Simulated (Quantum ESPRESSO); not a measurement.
## Strain and the band edges of PbS (Galena)

What does a small strain do to the gap and valleys of PbS (Galena)?

Program: Quantum ESPRESSO 7.5. Level of theory: DFT PBE, scalar-relativistic, plane waves, PseudoDojo norm-conserving pseudopotentials, table sr-pbe-0.4.1-standard. Results are calculated unless marked as measured.

The database entry behind the starting cell differs from later determinations by our own check (about 0.1 % short), so it need not match the best structure at ambient conditions.

## 1. Starting point

Symmetry: Fm-3m, No. 225, cubic system. The conventional cell has a = 5.931 Å, b = 5.931 Å, c = 5.931 Å, α = 90.00°, β = 90.00°, γ = 90.00°. Nearest to Pb lie 6 S at 2.97 Å. Nearest to S lie 6 Pb at 2.97 Å. Farther neighbours and most contacts between anions are not listed.

## 2. Ground state

The self-consistent density of the unstrained cell, on which its band runs build.

File scf.in:

```
&CONTROL
  calculation = 'scf'
  prefix      = 'x'
  outdir      = './tmp'
  pseudo_dir  = './pseudo'
  tprnfor     = .true.
  tstress     = .true.
/
&SYSTEM
  ibrav       = 0
  nat         = 2
  ntyp        = 2
  ecutwfc     = 62.0
  occupations = 'fixed'
  nbnd        = 12
/
&ELECTRONS
  conv_thr         = 1.0d-12
  mixing_beta      = 0.7
  electron_maxstep = 100
/
ATOMIC_SPECIES
 Pb    207.2000  Pb.upf
 S      32.0600  S.upf
CELL_PARAMETERS angstrom
     0.000000000    2.965750000    2.965750000
     2.965750000    0.000000000    2.965750000
     2.965750000    2.965750000    0.000000000
ATOMIC_POSITIONS crystal
 Pb     0.000000000   0.000000000   0.000000000
 S      0.500000000   0.500000000   0.500000000
K_POINTS automatic
 10 10 10 0 0 0
```

Run with:

```
$ OMP_NUM_THREADS=1 mpirun -n 4 pw.x -nk 4 -in scf.in > scf.out
```

The log of the run:

```text
Program PWSCF v.7.5

     This program is part of the open-source Quantum ESPRESSO suite
     for quantum simulation of materials; please cite
         "P. Giannozzi et al., J. Phys.:Condens. Matter 21 395502 (2009);
         "P. Giannozzi et al., J. Phys.:Condens. Matter 29 465901 (2017);
         "P. Giannozzi et al., J. Chem. Phys. 152 154105 (2020);
     in publications or presentations arising from this work. More details at

     Message from routine setup:
[...]
Total force =     0.000000     Total SCF correction =     0.000000

     Computing stress (Cartesian axis) and pressure

          total   stress  (Ry/bohr**3)                   (kbar)     P=       22.50
   0.00015297  -0.00000000   0.00000000           22.50       -0.00        0.00
  -0.00000000   0.00015297   0.00000000           -0.00       22.50        0.00
   0.00000000   0.00000000   0.00015297            0.00        0.00       22.50

     Writing all to output data dir ./tmp/x.save/ :
     XML data file, charge density, pseudopotentials, collected wavefunctions

   JOB DONE.
[key lines of the parts left out:]
!    total energy              =    -162.91783546 Ry
convergence has been achieved in  12 iterations
```

Elapsed: 8.3 s, on 4 MPI ranks of Arm Neoverse V2, shared host; peak memory 0.08 GiB; 33 s of CPU time.

Numbers from this step:

| Property | Result |
| --- | --- |
| free energy | -2216.6101 eV |
| energy per atom | -1108.3050 eV |
| volume per atom | 26.09 Å³ |
| pressure | 2.25 GPa |
| gap on the ground-state mesh | 0.3691 eV |

At this level the gap is 0.37 eV on the k-mesh of the self-consistent run, which can miss the band edges.

## 3. Effective masses

Central differences along 13 directions give the curvature at each extremum. Two step lengths are used, which the caption names.

File bands.in:

```
&CONTROL
  verbosity = 'high'
  calculation = 'bands'
  prefix      = 'x'
  outdir      = './tmp'
  pseudo_dir  = './pseudo'
/
&SYSTEM
  nbnd = 18
  ibrav       = 0
  nat         = 2
  ntyp        = 2
  ecutwfc     = 62.0
  occupations = 'fixed'
/
&ELECTRONS
  diago_full_acc = .true.
  diago_thr_init = 1.0d-9
  conv_thr         = 1.0d-12
  mixing_beta      = 0.7
  electron_maxstep = 100
/
ATOMIC_SPECIES
 Pb    207.2000  Pb.upf
 S      32.0600  S.upf
CELL_PARAMETERS angstrom
     0.000000000    2.965750000    2.965750000
     2.965750000    0.000000000    2.965750000
     2.965750000    2.965750000    0.000000000
ATOMIC_POSITIONS crystal
 Pb     0.000000000   0.000000000   0.000000000
 S      0.500000000   0.500000000   0.500000000
K_POINTS crystal
 106
   0.000000000  0.000000000 -0.500000000 1
   0.000000000  0.018880551 -0.481119449 1
   0.018880551  0.000000000 -0.481119449 1
   0.018880551  0.018880551 -0.500000000 1
   0.013350566  0.013350566 -0.473298869 1
  -0.013350566  0.013350566 -0.500000000 1
   0.013350566  0.026701131 -0.486649434 1
  -0.013350566  0.000000000 -0.486649434 1
      [... 98 more points cut here ...]
```

Run with:

```
$ OMP_NUM_THREADS=1 mpirun -n 4 pw.x -nk 4 -in bands.in > bands.out
```

The log of the run:

```text
[banner, memory and clock lines left out]
Program PWSCF v.7.5

     Atomic positions and unit cell read from directory:
     ./tmp/x.save/

     Message from routine setup:
     using ibrav=0 with symmetry is DISCOURAGED, use correct ibrav instead

     G-vector sticks info

     bravais-lattice index     =            0
     lattice parameter (alat)  =       7.9259  a.u.
     unit-cell volume          =     352.0710 (a.u.)^3
     number of atoms/cell      =            2
     number of atomic types    =            2
     number of electrons       =        20.00
[...]
-8.1159  -8.1155  -8.0962  -8.0500  -8.0500  -3.6465  -0.1335   6.8957
[...]
19.2791  21.2824

          k =-0.3536-0.3269 0.3536 (  2907 PWs)   bands (ev):

[...]
19.2791  21.2824

          k =-0.3536-0.3536 0.3803 (  2907 PWs)   bands (ev):

[...]
19.2791  21.2824

     [... levels at further points cut ...]
          k =-0.3227-0.3844 0.3227 (  2904 PWs)   bands (ev):

    -8.1173  -8.1145  -8.0957  -8.0515  -8.0497  -3.6386  -0.1190   6.8034
     6.8790   8.5266   9.2250  10.7467  10.8563  17.2758  18.8375  18.8705
    19.2113  21.2602

     XML data file, pseudopotentials, collected wavefunctions
```

Wall time 14 s (4 MPI ranks); peak memory 0.08 GiB.

Numbers from this step:

```
gap                             : 0.3691 eV
least direct gap at the extrema : 0.3691 eV
```

Principal masses from central differences at 0.008 and 0.03 1/Å; none where several bands meet, where no mass tensor could be fitted or where the gap at the point is too small for a parabola; 0.04 and 0.08 1/Å away from Γ, extrapolated to zero step, since the plane-wave count jumps with k. Band extrema:

```
      band  point  k1  k2   k3  valleys in the zone  degeneracy  E - E_VBM (eV)  direct gap there (eV)  m1 (m_e)  m2 (m_e)  m3 (m_e)  DOS mass of one valley (m_e)  conductivity mass (m_e)  non-parabolicity (1/eV)
conduction      L   0   0  0.5                    4           1          0.3691                 0.3691     0.126     0.157     0.157                         0.146                    0.145                        -
   valence      L   0   0  0.5                    4           1               0                 0.3691     0.119     0.119     0.146                         0.127                    0.127                      1.2
```

The refined gap is 0.369 eV, within a few meV of the value on the ground-state mesh. Spin–orbit coupling is left out, and with these heavy atoms it can move the edges and change the masses.

## 4. Ground state of the strained cell: uniform, +1 %

Uniform scaling of the cell gives the volume potentials and the stiffness against it.

The cell differs from the one that the last finished run ended in (a 4.194 → 4.236 Å, b 4.194 → 4.236 Å, c 4.194 → 4.236 Å).

Edit scf.in of step 2 so:

```diff
@@ -17,3 +17,3 @@
 &ELECTRONS
-  conv_thr         = 1.0d-12
+  conv_thr         = 1.0d-10
   mixing_beta      = 0.7
@@ -25,5 +25,5 @@
 CELL_PARAMETERS angstrom
-     0.000000000    2.965750000    2.965750000
-     2.965750000    0.000000000    2.965750000
-     2.965750000    2.965750000    0.000000000
+     0.000000000    2.995407500    2.995407500
+     2.995407500    0.000000000    2.995407500
+     2.995407500    2.995407500    0.000000000
 ATOMIC_POSITIONS crystal
@@ -32,2 +32,2 @@
 K_POINTS automatic
- 10 10 10 0 0 0
+ 8 8 8 0 0 0
```

Run with:

```
$ OMP_NUM_THREADS=1 mpirun -n 4 pw.x -nk 4 -in scf.in > scf.out
```

The log of the run:

```text
[banner, memory and clock lines left out]
Program PWSCF v.7.5

     Message from routine setup:
     using ibrav=0 with symmetry is DISCOURAGED, use correct ibrav instead

     G-vector sticks info

     bravais-lattice index     =            0
     lattice parameter (alat)  =       8.0052  a.u.
     unit-cell volume          =     362.7391 (a.u.)^3
     number of atoms/cell      =            2
     number of atomic types    =            2
     number of electrons       =        20.00
[...]
atom    2 type  2   force =     0.00000000   -0.00000000    0.00000000

     Total force =     0.000000     Total SCF correction =     0.000000

     Computing stress (Cartesian axis) and pressure

          total   stress  (Ry/bohr**3)                   (kbar)     P=        4.90
   0.00003334  -0.00000000  -0.00000000            4.90       -0.00       -0.00
  -0.00000000   0.00003334  -0.00000000           -0.00        4.90       -0.00
  -0.00000000  -0.00000000   0.00003334           -0.00       -0.00        4.90

     XML data file, charge density, pseudopotentials, collected wavefunctions
[key lines of the parts left out:]
!    total energy              =    -162.91885063 Ry
convergence has been achieved in  11 iterations
```

Elapsed: 7.1 s, on 4 MPI ranks; peak memory 0.28 GiB; 28 s of CPU time.

The run ends at a pressure of 0.49 GPa.

## 5. Strained cell: uniform, +1 %

The levels at the band extrema in this cell.

File bands.in:

```
&CONTROL
  verbosity = 'high'
  calculation = 'bands'
  prefix      = 'x'
  outdir      = './tmp'
  pseudo_dir  = './pseudo'
/
&SYSTEM
  nbnd = 16
  ibrav       = 0
  nat         = 2
  ntyp        = 2
  ecutwfc     = 62.0
  occupations = 'fixed'
/
&ELECTRONS
  diago_full_acc = .true.
  diago_thr_init = 1.0d-9
  conv_thr         = 1.0d-10
  mixing_beta      = 0.7
  electron_maxstep = 100
/
ATOMIC_SPECIES
 Pb    207.2000  Pb.upf
 S      32.0600  S.upf
CELL_PARAMETERS angstrom
     0.000000000    2.995407500    2.995407500
     2.995407500    0.000000000    2.995407500
     2.995407500    2.995407500    0.000000000
ATOMIC_POSITIONS crystal
 Pb     0.000000000   0.000000000   0.000000000
 S      0.500000000   0.500000000   0.500000000
K_POINTS crystal
 8
   0.000000000  0.500000000  0.000000000 1
   0.500000000  0.000000000  0.000000000 1
   0.000000000  0.000000000  0.500000000 1
   0.500000000  0.500000000  0.500000000 1
   0.000000000  0.500000000  0.000000000 1
   0.500000000  0.000000000  0.000000000 1
   0.000000000  0.000000000  0.500000000 1
   0.500000000  0.500000000  0.500000000 1
```

Run with:

```
$ OMP_NUM_THREADS=1 mpirun -n 4 pw.x -nk 4 -in bands.in > bands.out
```

The log of the run:

```text
[banner, memory and clock lines left out]
Program PWSCF v.7.5

     Atomic positions and unit cell read from directory:
     ./tmp/x.save/

     Message from routine setup:
     using ibrav=0 with symmetry is DISCOURAGED, use correct ibrav instead

     G-vector sticks info

     bravais-lattice index     =            0
     lattice parameter (alat)  =       8.0052  a.u.
     unit-cell volume          =     362.7391 (a.u.)^3
     number of atoms/cell      =            2
     number of atomic types    =            2
     number of electrons       =        20.00
[...]
k =-0.3536 0.3536 0.3536 (  2998 PWs)   bands (ev):

    -8.5346  -8.5346  -8.5190  -8.4777  -8.4777  -3.9256  -0.4428   6.5820
[...]
k = 0.3536 0.3536-0.3536 (  2998 PWs)   bands (ev):

[...]
k = 0.3536 0.3536 0.3536 (  2998 PWs)   bands (ev):

[...]
[... levels at further points cut ...]
          k = 0.3536 0.3536 0.3536 (  2998 PWs)   bands (ev):

    -8.5346  -8.5346  -8.5190  -8.4777  -8.4777  -3.9256  -0.4428   6.5820
     6.5820   8.2044   8.6780  10.2583  10.2583  16.8692  18.4271  18.4271

     XML data file, pseudopotentials, collected wavefunctions
```

Run time: 1.9 s. Hardware: 4 MPI ranks; peak memory 0.28 GiB; 7.1 s of CPU time.

From the highest filled level of the list; bands 1 to 10 are filled. Levels at the listed points:

| k1 | k2 | k3 | band 8 (eV) | band 9 (eV) | band 10 (eV) | band 11 (eV) | band 12 (eV) | band 13 (eV) |
| --- | --- | --- | --- | --- | --- | --- | --- | --- |
| 0 | 0.5 | 0 | -1.622 | -1.622 | 0 | 0.4736 | 2.054 | 2.054 |
| 0.5 | 0 | 0 | -1.622 | -1.622 | 0 | 0.4736 | 2.054 | 2.054 |
| 0 | 0 | 0.5 | -1.622 | -1.622 | 0 | 0.4736 | 2.054 | 2.054 |
| 0.5 | 0.5 | 0.5 | -1.622 | -1.622 | 0 | 0.4736 | 2.054 | 2.054 |
| 0 | 0.5 | 0 | -1.622 | -1.622 | 0 | 0.4736 | 2.054 | 2.054 |
| 0.5 | 0 | 0 | -1.622 | -1.622 | 0 | 0.4736 | 2.054 | 2.054 |
| 0 | 0 | 0.5 | -1.622 | -1.622 | 0 | 0.4736 | 2.054 | 2.054 |
| 0.5 | 0.5 | 0.5 | -1.622 | -1.622 | 0 | 0.4736 | 2.054 | 2.054 |

## 6. Ground state of the strained cell: uniform, -1 %

The same strain reversed: the difference of the two runs gives the linear term.

The cell differs from the one that the last finished run ended in (a 4.236 → 4.152 Å, b 4.236 → 4.152 Å, c 4.236 → 4.152 Å).

Edit scf.in of step 4 so:

```diff
@@ -25,5 +25,5 @@
 CELL_PARAMETERS angstrom
-     0.000000000    2.995407500    2.995407500
-     2.995407500    0.000000000    2.995407500
-     2.995407500    2.995407500    0.000000000
+     0.000000000    2.936092500    2.936092500
+     2.936092500    0.000000000    2.936092500
+     2.936092500    2.936092500    0.000000000
 ATOMIC_POSITIONS crystal
```

Run with:

```
$ OMP_NUM_THREADS=1 mpirun -n 4 pw.x -nk 4 -in scf.in > scf.out
```

The log of the run:

```text
[banner, memory and clock lines left out]
Program PWSCF v.7.5

     Message from routine setup:
     using ibrav=0 with symmetry is DISCOURAGED, use correct ibrav instead

     G-vector sticks info

     bravais-lattice index     =            0
     lattice parameter (alat)  =       7.8466  a.u.
     unit-cell volume          =     341.6141 (a.u.)^3
     number of atoms/cell      =            2
     number of atomic types    =            2
     number of electrons       =        20.00
[...]
atom    2 type  2   force =     0.00000000    0.00000000   -0.00000000

     Total force =     0.000000     Total SCF correction =     0.000000

     Computing stress (Cartesian axis) and pressure

          total   stress  (Ry/bohr**3)                   (kbar)     P=       42.48
   0.00028878  -0.00000000  -0.00000000           42.48       -0.00       -0.00
  -0.00000000   0.00028878  -0.00000000           -0.00       42.48       -0.00
  -0.00000000  -0.00000000   0.00028878           -0.00       -0.00       42.48

     XML data file, charge density, pseudopotentials, collected wavefunctions
[key lines of the parts left out:]
!    total energy              =    -162.91557638 Ry
convergence has been achieved in  12 iterations
```

Wall time 5.6 s (4 MPI ranks); peak memory 0.28 GiB; 22 s of CPU time.

The run ends at a pressure of 4.25 GPa.

## 7. Strained cell: uniform, -1 %

Edit bands.in of step 5 so:

```diff
@@ -26,5 +26,5 @@
 CELL_PARAMETERS angstrom
-     0.000000000    2.995407500    2.995407500
-     2.995407500    0.000000000    2.995407500
-     2.995407500    2.995407500    0.000000000
+     0.000000000    2.936092500    2.936092500
+     2.936092500    0.000000000    2.936092500
+     2.936092500    2.936092500    0.000000000
 ATOMIC_POSITIONS crystal
```

Run with:

```
$ OMP_NUM_THREADS=1 mpirun -n 4 pw.x -nk 4 -in bands.in > bands.out
```

The log of the run:

```text
[banner, memory and clock lines left out]
Program PWSCF v.7.5

     Atomic positions and unit cell read from directory:
     ./tmp/x.save/

     Message from routine setup:
     using ibrav=0 with symmetry is DISCOURAGED, use correct ibrav instead

     G-vector sticks info

     bravais-lattice index     =            0
     lattice parameter (alat)  =       7.8466  a.u.
     unit-cell volume          =     341.6141 (a.u.)^3
     number of atoms/cell      =            2
     number of atomic types    =            2
     number of electrons       =        20.00
[...]
k =-0.3536 0.3536 0.3536 (  2824 PWs)   bands (ev):

    -7.6847  -7.6847  -7.6608  -7.6085  -7.6085  -3.3573   0.1666   7.2925
[...]
k = 0.3536 0.3536-0.3536 (  2824 PWs)   bands (ev):

[...]
k = 0.3536 0.3536 0.3536 (  2824 PWs)   bands (ev):

[...]
[... levels at further points cut ...]
          k = 0.3536 0.3536 0.3536 (  2824 PWs)   bands (ev):

    -7.6847  -7.6847  -7.6608  -7.6085  -7.6085  -3.3573   0.1666   7.2925
     7.2925   9.2353   9.4895  11.0905  11.0905  17.9063  19.2919  19.2919

     XML data file, pseudopotentials, collected wavefunctions
```

Run time: 1.4 s. Hardware: 4 MPI ranks; peak memory 0.28 GiB; 5.5 s of CPU time.

From the highest filled level of the list; bands 1 to 10 are filled. Levels at the listed points:

| k1 | k2 | k3 | band 8 (eV) | band 9 (eV) | band 10 (eV) | band 11 (eV) | band 12 (eV) | band 13 (eV) |
| --- | --- | --- | --- | --- | --- | --- | --- | --- |
| 0 | 0.5 | 0 | -1.943 | -1.943 | 0 | 0.2542 | 1.855 | 1.855 |
| 0.5 | 0 | 0 | -1.943 | -1.943 | 0 | 0.2542 | 1.855 | 1.855 |
| 0 | 0 | 0.5 | -1.943 | -1.943 | 0 | 0.2542 | 1.855 | 1.855 |
| 0.5 | 0.5 | 0.5 | -1.943 | -1.943 | 0 | 0.2542 | 1.855 | 1.855 |
| 0 | 0.5 | 0 | -1.943 | -1.943 | 0 | 0.2542 | 1.855 | 1.855 |
| 0.5 | 0 | 0 | -1.943 | -1.943 | 0 | 0.2542 | 1.855 | 1.855 |
| 0 | 0 | 0.5 | -1.943 | -1.943 | 0 | 0.2542 | 1.855 | 1.855 |
| 0.5 | 0.5 | 0.5 | -1.943 | -1.943 | 0 | 0.2542 | 1.855 | 1.855 |

## 8. Ground state of the strained cell: along z, +1 %

A stretch along z lowers the symmetry: it can split degenerate edges and shift valleys on the z axis against those on x and y.

The cell differs from the one that the last finished run ended in (a 4.152 → 4.215 Å, b 4.152 → 4.215 Å, c 4.152 → 4.194 Å, γ 60.0 → 59.7°).

Edit scf.in of step 6 so:

```diff
@@ -25,5 +25,5 @@
 CELL_PARAMETERS angstrom
-     0.000000000    2.936092500    2.936092500
-     2.936092500    0.000000000    2.936092500
-     2.936092500    2.936092500    0.000000000
+     0.000000000    2.965750000    2.995407500
+     2.965750000    0.000000000    2.995407500
+     2.965750000    2.965750000    0.000000000
 ATOMIC_POSITIONS crystal
```

Run with:

```
$ OMP_NUM_THREADS=1 mpirun -n 4 pw.x -nk 4 -in scf.in > scf.out
```

The log of the run:

```text
[banner, memory and clock lines left out]
Program PWSCF v.7.5

     Message from routine setup:
     using ibrav=0 with symmetry is DISCOURAGED, use correct ibrav instead

     G-vector sticks info

     bravais-lattice index     =            0
     lattice parameter (alat)  =       7.9656  a.u.
     unit-cell volume          =     355.5917 (a.u.)^3
     number of atoms/cell      =            2
     number of atomic types    =            2
     number of electrons       =        20.00
[...]
atom    2 type  2   force =     0.00000000    0.00000000   -0.00000000

     Total force =     0.000000     Total SCF correction =     0.000000

     Computing stress (Cartesian axis) and pressure

          total   stress  (Ry/bohr**3)                   (kbar)     P=       16.50
   0.00013995   0.00000000   0.00000000           20.59        0.00        0.00
  -0.00000000   0.00013995   0.00000000           -0.00       20.59        0.00
   0.00000000   0.00000000   0.00005652            0.00        0.00        8.31

     XML data file, charge density, pseudopotentials, collected wavefunctions
[key lines of the parts left out:]
!    total energy              =    -162.91823673 Ry
convergence has been achieved in  11 iterations
```

It took 9.1 s on 4 MPI ranks; peak memory 0.28 GiB.

The run ends at a pressure of 1.65 GPa.

## 9. Strained cell: along z, +1 %

Edit bands.in of step 7 so:

```diff
@@ -26,5 +26,5 @@
 CELL_PARAMETERS angstrom
-     0.000000000    2.936092500    2.936092500
-     2.936092500    0.000000000    2.936092500
-     2.936092500    2.936092500    0.000000000
+     0.000000000    2.965750000    2.995407500
+     2.965750000    0.000000000    2.995407500
+     2.965750000    2.965750000    0.000000000
 ATOMIC_POSITIONS crystal
```

Run with:

```
$ OMP_NUM_THREADS=1 mpirun -n 4 pw.x -nk 4 -in bands.in > bands.out
```

The log of the run:

```text
[banner, memory and clock lines left out]
Program PWSCF v.7.5

     Atomic positions and unit cell read from directory:
     ./tmp/x.save/

     Message from routine setup:
     using ibrav=0 with symmetry is DISCOURAGED, use correct ibrav instead

     G-vector sticks info

     bravais-lattice index     =            0
     lattice parameter (alat)  =       7.9656  a.u.
     unit-cell volume          =     355.5917 (a.u.)^3
     number of atoms/cell      =            2
     number of atomic types    =            2
     number of electrons       =        20.00
[...]
k =-0.3553 0.3553 0.3518 (  2926 PWs)   bands (ev):

    -8.2581  -8.2541  -8.2380  -8.1945  -8.1918  -3.7406  -0.2428   6.8013
[...]
k = 0.3553 0.3553-0.3518 (  2926 PWs)   bands (ev):

[...]
k = 0.3553 0.3553 0.3518 (  2926 PWs)   bands (ev):

[...]
[... levels at further points cut ...]
          k = 0.3553 0.3553 0.3518 (  2926 PWs)   bands (ev):

    -8.2581  -8.2541  -8.2380  -8.1945  -8.1918  -3.7406  -0.2428   6.8013
     6.8224   8.5392   8.9418  10.5019  10.5601  17.2067  18.6813  18.7351

     XML data file, pseudopotentials, collected wavefunctions
```

The job ended after 1.5 s (4 MPI ranks; peak memory 0.28 GiB; 5.7 s of CPU time).

From the highest filled level of the list; bands 1 to 10 are filled. Levels at the listed points:

```csv
k1,k2,k3,band 8 (eV),band 9 (eV),band 10 (eV),band 11 (eV),band 12 (eV),band 13 (eV)
0,0.5,0,-1.738,-1.717,0,0.4026,1.963,2.021
0.5,0,0,-1.738,-1.717,0,0.4026,1.963,2.021
0,0,0.5,-1.738,-1.717,0,0.4026,1.963,2.021
0.5,0.5,0.5,-1.738,-1.717,0,0.4026,1.963,2.021
0,0.5,0,-1.738,-1.717,0,0.4026,1.963,2.021
0.5,0,0,-1.738,-1.717,0,0.4026,1.963,2.021
0,0,0.5,-1.738,-1.717,0,0.4026,1.963,2.021
0.5,0.5,0.5,-1.738,-1.717,0,0.4026,1.963,2.021
```

(Part 1 of 2 ends here.)

[Launcher and loader lines and one remark on files are left out of these logs.]

[Logs are printed without paths, hosts, clocks, repeated set-up lines and the standing remarks that a program may print on its own settings, such as how far it seeks lower states.]

[Hosts, paths, dates, database ids (printed as entryN), source tags and the programs' standing remarks are cut or masked in the printed files.]
